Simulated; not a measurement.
## Band gap of Te2Mo (layers cut from the bulk crystal) from density functionals to GW

Wanted: a ladder of band gaps for Te2Mo (layers cut from the bulk crystal), from density functionals to G0W0.

Method: density functionals, hybrids and G0W0, plane waves, PAW.

## (1) Starting point

The cell holds 9 atoms: 6 Te and 3 Mo. Its edges and angles: a = 3.437 Å, b = 3.437 Å, c = 57.100 Å, α = 90.0°, β = 90.0°, γ = 120.0°. It derives from Te2Mo. Regions: layer 1, 3 atoms (2 Te and 1 Mo); layer 2, 3 atoms (2 Te and 1 Mo); layer 3, 3 atoms (2 Te and 1 Mo). Vacuum lies along c.

The structure was relaxed with PBEsol-D3(BJ). At the settings of the band run the largest force is still 0.12 eV/Å. The runs that relaxed it are not among those shown. Spin-orbit coupling is left out unless a step names it. The default PAW set here is soft_2. Its files were made with PBE. The Coulomb interaction is cut off across the vacuum.

## (2) PBEsol on the 6×6×1 mesh

Levels along a band path and on the mesh show where this functional puts the band edges.

This step: DFT, PBEsol, plane waves, PAW.

The input, input.yaml:

```yaml
crystal:
  lattice:
    - [3.4374183584, 0.0, 0.0]
    - [-1.7187091792, 2.9768916218, 0.0]
    - [0.0, 0.0, 57.1]
  atoms:
    - { symbol: Te, position: [0.3333333333, 0.6666666667, 0.351464236] }
    - { symbol: Mo, position: [0.6666666667, 0.3333333333, 0.3832459711] }
    - { symbol: Te, position: [0.3333333333, 0.6666666667, 0.4150962084] }
    - { symbol: Te, position: [0.6666666667, 0.3333333333, 0.4682248637] }
    - { symbol: Mo, position: [0.3333333333, 0.6666666667, 0.5] }
    - { symbol: Te, position: [0.6666666667, 0.3333333333, 0.5317751363] }
    - { symbol: Te, position: [0.3333333333, 0.6666666667, 0.5849037916] }
    - { symbol: Mo, position: [0.6666666667, 0.3333333333, 0.6167540289] }
    - { symbol: Te, position: [0.3333333333, 0.6666666667, 0.648535764] }
  periodic: [true, true, false]
kpoints:
  mp_grid: { grid: [6, 6, 1] }
  band_path:
    path:
      - [0, 0, 0]
      - [0.5, 0, 0]
      - [0.3333333333333, 0.3333333333333, 0]
      - [0, 0, 0]
    npoints: 6
hamiltonian:
  xc: pbesol
scf:
  occupations: { method: fermi_dirac, width: 0.02 }
  n_extra_bands: 7
output:
  eigenvalues: true
  forces: true
  stress: true
```

Command:

```console
$ dft run input.yaml --threads 32 --pin off --max-ram 129024MiB --backend cuda --events-out ev --progress --plain --runs-dir out --devices 1 --max-vram 157GiB  # rebuilt from the run's record
```

Numbers of over 12 decimals in the logs are rounded to 6 here.

The log of the run:

```text
scf.n_extra_bands = 7 over 69 filled bands (N_el = 138.0): the run solves 76 bands
GPUs: using 1 of 1 available (devices: 1).
Engine: dft, aarch64-unknown-linux-gnu
Pseudopotentials: kind: paw
Pseudopotential: Te, paw, valence charge 16, recommended cutoff 420 eV (normal), Te.paw
Pseudopotential: Mo, paw, valence charge 14, recommended cutoff 420 eV (normal), Mo.paw
Functional definition: PBEsol
  exchange = pbesol_x
  correlation = pbesol_c
device memory: the entry about to start is reckoned to put 13.9 GiB on a device that reports 182.5 GiB free (of which the cap on the GPU budget leaves the run 157.0 GiB)
GPU FFT provider: cuFFT
GPU libraries: cuBLAS 13.8.1, cuFFT 12.4.0, cuSOLVER 12.3.2
GPU matrix products: emulated (plane waves: as basis.precision tells), large ones in fixed point in workspaces of 1.00 GiB
Crystal: 9 atoms, lattice volume = 584.294 Å³
Basis set: ecut = 420 eV, 11351 PW (Γ), exchange–correlation on 48×48×768 points (8 copies of the dense FFT grid, shifted against one another)
Bands: 76, of which v1, the nominal top of the filled ones, is band 69 counted from 1 (68 counted from 0)
Symmetry: 12 space group operations
Space group: P-6m2 (ITA 187), of the structure as read, at distance tolerance 8.4e-5 Å
k-points: 7 of 36 (time reversal used)
Non-local potential: Te, projectors of the file, l = 0: 2, l = 1: 2, l = 2: 2, l = 3: 2
Non-local potential: Mo, projectors of the file, l = 0: 3, l = 1: 2, l = 2: 2, l = 3: 1
PAW form: soft (Blöchl's): semilocal exchange-correlation on the pseudo side does not see the compensation charge
PAW frozen core: Te, regenerated for the run's functional, and the local potential with it (the file was generated under x = pbe(κ = 0.804, μ = 0.219515), c = pbe(β = 0.066725))
PAW frozen core: Mo, regenerated for the run's functional, and the local potential with it (the file was generated under x = pbe(κ = 0.804, μ = 0.219515), c = pbe(β = 0.066725))
PAW one-centre angular grid: Te, 590 points (default); XC on 64 Gauss nodes
PAW one-centre angular grid: Mo, 590 points (default); XC on 64 Gauss nodes
Initial density: superposition of atomic densities (neutral atoms: chi_scale 0, normalization atom), corrected by the library's trained network
Initial wavefunctions: pseudopotential atomic-orbital guess
GPU buffer pool allocated for 221184 grid points (all kernels)
GPU transforms: local potential and band sums: pruned to the plane-wave sphere, on 24×24×384
Functional: x = pbesol(κ = 0.804, μ = 0.123457), c = pbesol(β = 0.046)
SCF iter   1: F=—  HF=-56103.863412 eV  |F-HF|=—  |Δ(HF+E_count)|=         —  Δρ=3.75e-3  dr2=1.70e-1  ethr=1.77e-3  ⟨swp⟩=12.6  Hψ=3236  notcnv=0
preconditioner: auto → Resta (q_TF=auto, 2.145 Å⁻¹)  ε∞=4.1  [insulator: Δε(μ)=0.626 eV  Ē_g=6.460 eV  σ=0.020 eV  W_gap=1.00  n_scr=80 (ndim 8)  ℏωp=11.3 eV  f_vac=0.636  D(μ)=0.00/eV (n_scr^D=0)  ε∞_Penn≈4.1  vacuum switching on, ρ_ref=3.0e-3 e/Å³]
SCF iter   2: F=—  HF=-56103.864791 eV  |F-HF|=—  |Δ(HF+E_count)|=   1.38e-3  Δρ=2.42e-3  dr2=2.06e-1  ethr=1.23e-4  ⟨swp⟩=4.1  Hψ=1071  notcnv=0  defer=14
SCF iter   3: F=—  HF=-56103.853428 eV  |F-HF|=—  |Δ(HF+E_count)|=   1.14e-2  Δρ=1.31e-3  dr2=1.19e-2  ethr=1.23e-4  ⟨swp⟩=4.6  Hψ=928  notcnv=0  defer=13
SCF iter   4: F=—  HF=-56103.855722 eV  |F-HF|=—  |Δ(HF+E_count)|=   2.29e-3  Δρ=8.74e-4  dr2=1.49e-2  ethr=8.61e-6  ⟨swp⟩=3.7  Hψ=1028  notcnv=0  defer=11
SCF iter   5: F=—  HF=-56103.854860 eV  |F-HF|=—  |Δ(HF+E_count)|=   8.62e-4  Δρ=1.46e-4  dr2=1.97e-4  ethr=8.61e-6  ⟨swp⟩=3.1  Hψ=784  notcnv=0  defer=11
SCF iter   6: F=—  HF=-56103.854287 eV  |F-HF|=—  |Δ(HF+E_count)|=   5.73e-4  Δρ=5.79e-5  dr2=1.28e-4  ethr=1.42e-7  ⟨swp⟩=4.3  Hψ=1189  notcnv=0  defer=11
SCF iter   7: F=—  HF=-56103.854231 eV  |F-HF|=—  |Δ(HF+E_count)|=   5.55e-5  Δρ=4.72e-5  dr2=4.08e-5  ethr=9.27e-8  ⟨swp⟩=2.7  Hψ=736  notcnv=0  defer=11
SCF iter   8: F=—  HF=-56103.855406 eV  |F-HF|=—  |Δ(HF+E_count)|=   1.17e-3  Δρ=1.47e-5  dr2=2.80e-6  ethr=2.95e-8  ⟨swp⟩=3.0  Hψ=760  notcnv=0  defer=11
SCF iter   9: F=—  HF=-56103.855407 eV  |F-HF|=—  |Δ(HF+E_count)|=   1.43e-6  Δρ=5.81e-6  dr2=3.87e-7  ethr=2.03e-9  ⟨swp⟩=3.0  Hψ=1062  notcnv=0  defer=11
SCF iter  10: F=-56103.855407 eV  HF=-56103.855407 eV  |F-HF|=2.41e-8  |Δ(HF+E_count)|=   1.50e-7  Δρ=1.80e-6  dr2=4.39e-8  ethr=7.25e-11  ⟨swp⟩=17.1  Hψ=3311  notcnv=0
SCF 1 converged in 10 iterations: F = -56103.855407 eV  dr2 = 4.39e-8
[...]
device memory: the entry about to start is reckoned to put 15.3 GiB on a device that reports 182.5 GiB free (of which the cap on the GPU budget leaves the run 157.0 GiB)
NSCF: frozen V_eff on 19 k-points
SCF converged after 10 iterations
Free energy (F): -56103.855407 eV
Harris-Foulkes:  -56103.855407 eV  (|F-HF|=2.41e-8)
Internal energy: -56103.855407 eV  (E = F + TS)
E sigma→0 (E₀):  -56103.855407 eV
Fermi energy:    -4.255396 eV
--- Per-component energies (eV) ---
  E_band       = -4089.585082
  E_kinetic    = 2424.909362
  E_local      = -1312080.148272  (includes V_loc(G=0)·N_el)
  E_nonlocal   = -1408.322064
  E_hartree    = 655507.898035
  E_xc         = -1294.705260
  E_vxc        = -1320.117419  (∫ρ·V_xc dr)
  E_paw        = -36943.347857  (= ΣΔE_a)
  E_vpaw       = -2721.597747  (= ΣTr[D̂ρ^β])
  E_aug_tail   = -0.000977  (compensation charges beyond the density's cutoff)
  E_ewald      = 637686.984836
  E_core_change = 2.876789  (= ΣΔE_core)
  E_smearing   = -0.000000  (= −TS)
  E_closure    = -0.000000  (closes the sum)
  Σ components = -56103.855407   (vs F -56103.855407, Δ=0.00e0)
--- Forces (eV/Å), atoms counted from 1 ---
  atom   1  Te     0.00000000     0.00000000    -0.11963984
  atom   2  Mo     0.00000000    -0.00000000    -0.08808253
  atom   3  Te    -0.00000000     0.00000000    -0.04547611
  atom   4  Te     0.00000000    -0.00000000     0.00882412
  atom   5  Mo     0.00000000     0.00000000     0.00000000
  atom   6  Te     0.00000000    -0.00000000    -0.00882412
  atom   7  Te    -0.00000000     0.00000000     0.04547611
  atom   8  Mo     0.00000000    -0.00000000     0.08808253
  atom   9  Te     0.00000000     0.00000000     0.11963984
  max |Σ_I F_I| component: 4.63e-17 eV/Å
--- 2D stress c σ (N/m, compression-positive) ---
        7.268533       0.000000       0.000000
        0.000000       7.268533       0.000000
        0.000000       0.000000       0.000000
  P = ½ c Tr σ = 7.2685 N/m
--- Band table (eV; the first three rows and the last of 7) ---
[... rows of the band table ...]
  ° read free of the cell's end (the report's vacuum.weakly_bound_levels)
```

Run time: 1.9 s. Hardware: 1 × NVIDIA GB200 with 32 threads of Arm Neoverse V2, shared host; peak memory 1.2 GiB.

The column dr2 measures how far the density is from self-consistency, as an energy; F and HF (Harris–Foulkes) agree once it is small.

Numbers from this step:

```yaml
filled_bands: 69
gap: 0.6275 eV
valence_top_at: k = (0.083, 0.000, 0.000)
conduction_bottom_at: k = (0.222, 0.222, 0.000)
least_direct_gap: 1.093 eV
cell_height: 57.10 Å
thickness_between_outer_atoms: 16.96 Å
ionisation_potential_top_face: 4.563 eV
electron_affinity_top_face: 3.936 eV
```

Over mesh and path the gap is 0.628 eV, from k = (0.083, 0.000, 0.000) to k = (0.222, 0.222, 0.000). The least direct gap found is 1.093 eV, at k = (0.333, 0.333, 0.000).

## (3) PBEsol+SOC on the 6×6×1 mesh

This run has two-component orbitals with spin-orbit coupling.

This step: DFT, PBEsol with spin-orbit coupling, plane waves, PAW.

Edit input.yaml of step 2 so:

```diff
@@ -20,7 +20,8 @@
     path:
-      - [0, 0, 0]
-      - [0.5, 0, 0]
-      - [0.3333333333333, 0.3333333333333, 0]
-      - [0, 0, 0]
-    npoints: 6
+      - [0.0, 0.0, 0.0]
+      - [0.5, 0.0, 0.0]
+      - [0.3333333333, 0.3333333333, 0.0]
+      - [0.0833333333, 0.0, 0.0]
+      - [0.2222222222, 0.2222222222, 0.0]
+    npoints: 1
 hamiltonian:
@@ -29,3 +30,6 @@
   occupations: { method: fermi_dirac, width: 0.02 }
-  n_extra_bands: 7
+  n_extra_bands: 14
+magnetization:
+  noncollinear: true
+  spin_orbit: true
 output:
```

The log of the run:

```text
[...]
GPUs: using 1 of 1 available (devices: 1).
[...]
non-collinear run that drives no moment, with spin-orbit: no starting moment large enough to seed its density (crystal.atoms[].spin), no starting occupations that ask for one, no magnetisation constraint and no magnetic field, so the semilocal B_xc is pinned to zero
[...]
GPU FFT provider: cuFFT
GPU libraries: cuBLAS 13.8.1, cuFFT 12.4.0, cuSOLVER 12.3.2
[...]
Crystal: 9 atoms, lattice volume = 584.294 Å³
Basis set: ecut = 420 eV, 11351 PW (Γ), exchange–correlation on 48×48×768 points (8 copies of the dense FFT grid, shifted against one another)
Bands: 152, of which v1, the nominal top of the filled ones, is band 138 counted from 1 (137 counted from 0)
Symmetry: 12 space group operations + 12 with time reversal
[...]
k-points: 7 of 36 (time reversal used)
[...]
E sigma→0 (E₀):  -56123.187460 eV
Fermi energy:    -4.233318 eV
[...]
--- Forces (eV/Å), atoms counted from 1 ---
  atom   1  Te    -0.00000000     0.00000000    -0.13169329
  atom   2  Mo     0.00000000    -0.00000000    -0.08845547
  atom   3  Te     0.00000000     0.00000000    -0.03394688
  atom   4  Te     0.00000000    -0.00000000    -0.00154926
  atom   5  Mo     0.00000000     0.00000000     0.00000000
  atom   6  Te     0.00000000    -0.00000000     0.00154926
  atom   7  Te     0.00000000     0.00000000     0.03394688
  atom   8  Mo     0.00000000    -0.00000000     0.08845547
  atom   9  Te    -0.00000000     0.00000000     0.13169329
  max |Σ_I F_I| component: 4.16e-17 eV/Å
--- 2D stress c σ (N/m, compression-positive) ---
        7.402606       0.000000       0.000000
       -0.000000       7.402606       0.000000
        0.000000       0.000000       0.000000
  P = ½ c Tr σ = 7.4026 N/m
--- Band table (eV; the first three rows and the last of 7) ---
[... rows of the band table ...]
  ° read free of the cell's end (the report's vacuum.weakly_bound_levels)
[key lines of the parts left out:]
SCF converged after 13 iterations
Magnetization: |M| = 0.0000 μB,  M = (+0.0000, +0.0000, +0.0000) μB
Free energy (F): -56123.187460 eV
```

Elapsed: 3.1 s, on 1 × NVIDIA GB200 with 32 threads; peak memory 1.7 GiB.

Numbers from this step:

* gap: 0.6324 eV
* valence top at: Γ
* conduction bottom at: k = (0.222, 0.222, 0.000)
* least direct gap: 1.018 eV
* cell height: 57.10 Å
* thickness between outer atoms: 16.96 Å
* ionisation potential (top face): 4.552 eV
* electron affinity (top face): 3.920 eV

Over mesh and listed points the gap is 0.632 eV, from k = Γ to k = (0.222, 0.222, 0.000). The least direct gap found is 1.018 eV, at k = (0.333, 0.333, 0.000). PBEsol+SOC against PBEsol: 0.632 − 0.628 = +0.004 eV. Mesh, set of files and cutoff are the same, but the valence top lies at another k point, so this need not be the shift of one pair of states. The spin-orbit run sees mesh and listed points alone, so its gap is an upper bound: the coupling can move an edge off these points, the more so as this crystal has no centre of inversion, and the change over the zone, its sign included where it is small, is not known.

## (4) r2SCAN on the 6×6×1 mesh

r2SCAN is a meta-GGA: it depends on the kinetic-energy density as well as on the density and its gradient.

This step: DFT, r2SCAN, plane waves, PAW.

Edit input.yaml of step 3 so:

```diff
@@ -27,9 +27,6 @@
 hamiltonian:
-  xc: pbesol
+  xc: r2scan
 scf:
-  occupations: { method: fermi_dirac, width: 0.02 }
-  n_extra_bands: 14
-magnetization:
-  noncollinear: true
-  spin_orbit: true
+  occupations: { method: fixed }
+  n_extra_bands: 7
 output:
```

The log of the run:

```text
[...]
GPUs: using 1 of 1 available (devices: 1).
[...]
GPU FFT provider: cuFFT
GPU libraries: cuBLAS 13.8.1, cuFFT 12.4.0, cuSOLVER 12.3.2
[...]
Crystal: 9 atoms, lattice volume = 584.294 Å³
Basis set: ecut = 500 eV, 14909 PW (Γ), exchange–correlation on 108×108×1728 points (64 copies of the dense FFT grid, shifted against one another)
[...]
atom   9  Te    -0.00000000     0.00000000     0.28904671
  max |Σ_I F_I| component: 1.39e-17 eV/Å
--- 2D stress c σ (N/m, compression-positive) ---
       16.232250      -0.000000       0.000000
        0.000000      16.232250       0.000000
        0.000000       0.000000       0.000000
  P = ½ c Tr σ = 16.2322 N/m
--- Band table (eV; the first three rows and the last of 7) ---
[... rows of the band table ...]
  ° read free of the cell's end (the report's vacuum.weakly_bound_levels)
[key lines of the parts left out:]
SCF converged after 10 iterations
Free energy (F): -56873.791365 eV
Fermi energy:    -4.650797 eV
```

Elapsed: 2.1 s, on 1 × NVIDIA GB200 with 32 threads; peak memory 1.9 GiB.

Numbers from this step:

| Property | Result |
| --- | --- |
| gap | 0.7727 eV |
| valence top at | Γ |
| conduction bottom at | k = (0.222, 0.222, 0.000) |
| least direct gap | 1.223 eV |
| ionisation potential (top face) | 4.651 eV |
| electron affinity (top face) | 3.878 eV |

Over mesh and listed points the gap is 0.773 eV, from k = Γ to k = (0.222, 0.222, 0.000). The least direct gap found is 1.223 eV, at k = (0.333, 0.333, 0.000). On the 6×6×1 mesh alone the same run gives 0.803 eV, so that mesh misses an edge of r2SCAN: 0.803 − 0.773 = +0.030 eV. r2SCAN against PBEsol: 0.773 − 0.628 = +0.145 eV. The runs also differ in plane-wave cutoff (420 eV and 500 eV), and the valence top lies at another k point, so how much of this comes from the functional alone is not known.

## (5) HSE06 on the 6×6×1 mesh

HSE06 mixes in a quarter of exact exchange at short range.

This step: DFT, HSE06, plane waves, PAW.

Edit input.yaml of step 4 so:

```diff
@@ -27,3 +27,3 @@
 hamiltonian:
-  xc: r2scan
+  xc: hse06
 scf:
@@ -33,3 +33 @@
   eigenvalues: true
-  forces: true
-  stress: true
```

The log of the run:

```text
[...]
GPUs: using 1 of 1 available (devices: 1).
[...]
davidson cushion auto → on  (no smearing: the cushion is to keep the highest requested band from converging to the state above it; pin scf.eigensolver.cushion to override)
[...]
GPU FFT provider: cuFFT
GPU libraries: cuBLAS 13.8.1, cuFFT 12.4.0, cuSOLVER 12.3.2
[...]
Crystal: 9 atoms, lattice volume = 584.294 Å³
Basis set: ecut = 420 eV, 11351 PW (Γ)
[...]
Free energy (F): -56782.387381 eV
Frozen-core exchange: fock
[...]
Internal energy: -56782.387381 eV  (E = F + TS)
E sigma→0 (E₀):  -56782.387381 eV
Fermi energy:    -4.805823 eV
[...]
--- Band table (eV; the first three rows and the last of 7) ---
[... rows of the band table ...]
  the weakly bound empty levels are not read free of the cell's end (exact_exchange)
```

It took 14 s on 1 × NVIDIA GB200 with 32 threads; peak memory 3.8 GiB.

This step gave:

- gap: 1.026 eV
- valence top at: Γ
- conduction bottom at: k = (0.222, 0.222, 0.000)
- least direct gap: 1.518 eV
- ionisation potential (top face): 4.806 eV
- electron affinity (top face): 3.780 eV
- exact-exchange fraction: 0.25

Over mesh and listed points the gap is 1.026 eV, from k = Γ to k = (0.222, 0.222, 0.000). The least direct gap found is 1.518 eV, at k = (0.333, 0.333, 0.000). On the 6×6×1 mesh alone the same run gives 1.065 eV, so that mesh misses an edge of HSE06: 1.065 − 1.026 = +0.039 eV. HSE06 against PBEsol: 1.026 − 0.628 = +0.398 eV. Mesh, set of files and cutoff are the same, but the valence top lies at another k point, so this need not be the shift of one pair of states.

## (6) G0W0@PBEsol, 9×9×1 mesh, 1326 empty bands, screening to 100 eV

G0W0 replaces the xc potential by a self-energy built once from the orbitals of the start. Levels are corrected in the window of bands that the input names, at points of the mesh.

This step: G0W0 on PBEsol, plane waves, PAW.

Edit input.yaml of step 5 so:

```diff
@@ -17,17 +17,13 @@
 kpoints:
-  mp_grid: { grid: [6, 6, 1] }
-  band_path:
-    path:
-      - [0.0, 0.0, 0.0]
-      - [0.5, 0.0, 0.0]
-      - [0.3333333333, 0.3333333333, 0.0]
-      - [0.0833333333, 0.0, 0.0]
-      - [0.2222222222, 0.2222222222, 0.0]
-    npoints: 1
+  mp_grid: { grid: [9, 9, 1] }
 hamiltonian:
-  xc: hse06
+  xc: pbesol
 scf:
   occupations: { method: fixed }
-  n_extra_bands: 7
-output:
-  eigenvalues: true
+  convergence: { dr2_threshold: 1.0e-10 }
+gw:
+  n_empty_bands: 1326
+  ecut_chi: 100.0
+  qp_bands: [v2, c2]
+  qp_kpoints: band_edges
+  screening: { model: contour_deformation }
```

The log of the run:

```text
GPUs: using 1 of 1 available (devices: 1).
[...]
Crystal: 9 atoms, lattice volume = 584.294 Å³
Basis set: ecut = 420 eV, 11351 PW (Γ)
Bands: 83, of which v1, the nominal top of the filled ones, is band 69 counted from 1 (68 counted from 0)
Symmetry: 12 space group operations
[...]
k-points: 12 of 81 (time reversal used)
[...]
1    71     -2.1969   -13.0587    -4.0050   -17.4294  0.7316    -1.8272    -1.8312  root
[...]
11    68     -4.9496   -17.8141     0.2220   -17.6874  0.7126    -4.8545    -4.8543  root
    11    69     -4.7826   -18.2279     0.0946   -18.2690  0.7144    -4.6474    -4.6471  root
    11    70     -3.6878   -12.8754    -3.5224   -16.7836  0.7414    -3.2989    -3.3021  root
    11    71     -3.5547   -15.4346    -3.9571   -19.8783  0.7110    -3.0613    -3.0682  root
[key lines of the parts left out:]
SCF converged after 15 iterations
Free energy (F): -56103.854720 eV
Fermi energy:    -4.580971 eV
```

Run time: 3.3 min. Hardware: 1 × NVIDIA GB200 with 32 threads; peak memory 8.5 GiB; 9.1 min of CPU time.

Numbers from this step:

- bands summed: 1395
- plane waves in the screening matrix: 1311
- G0W0 gap over the corrected points: 0.9864 eV
- k of the valence top: 0, 0, 0
- k of the conduction bottom: 0.2222, 0.2222, 0
- starting gap on the mesh: 0.6431 eV
- Z at the valence top: 0.7313
- Z at the conduction bottom: 0.7291
- least direct G0W0 gap over the corrected points: 1.345 eV

Over 11 of 12 irreducible mesh points the G0W0 gap is 0.986 eV, from k = Γ to k = (0.222, 0.222, 0.000). The PBEsol gap of this run on the mesh is 0.643 eV. The two states that bound the G0W0 gap lie that far apart at the start, so the correction of the gap is 0.986 − 0.643 = +0.343 eV.

(Continued in part 2 of 2.)

[Paths, hosts, dates, memory and timing lines, banners, echoed tables and standing remarks are left out of the program output.]

[Logs are printed without paths, hosts, clocks, repeated set-up lines and the standing remarks that a program may print on its own settings, such as how far it seeks lower states.]

[Runs of the session that timed out or met a known fault of the program may be left out.]

[Cells called generated may have been cut or substituted from an entry of the Crystallography Open Database or the Materials Project.]

[Hosts, paths, dates, database ids (printed as entryN), source tags and the programs' standing remarks are cut or masked in the printed files.]
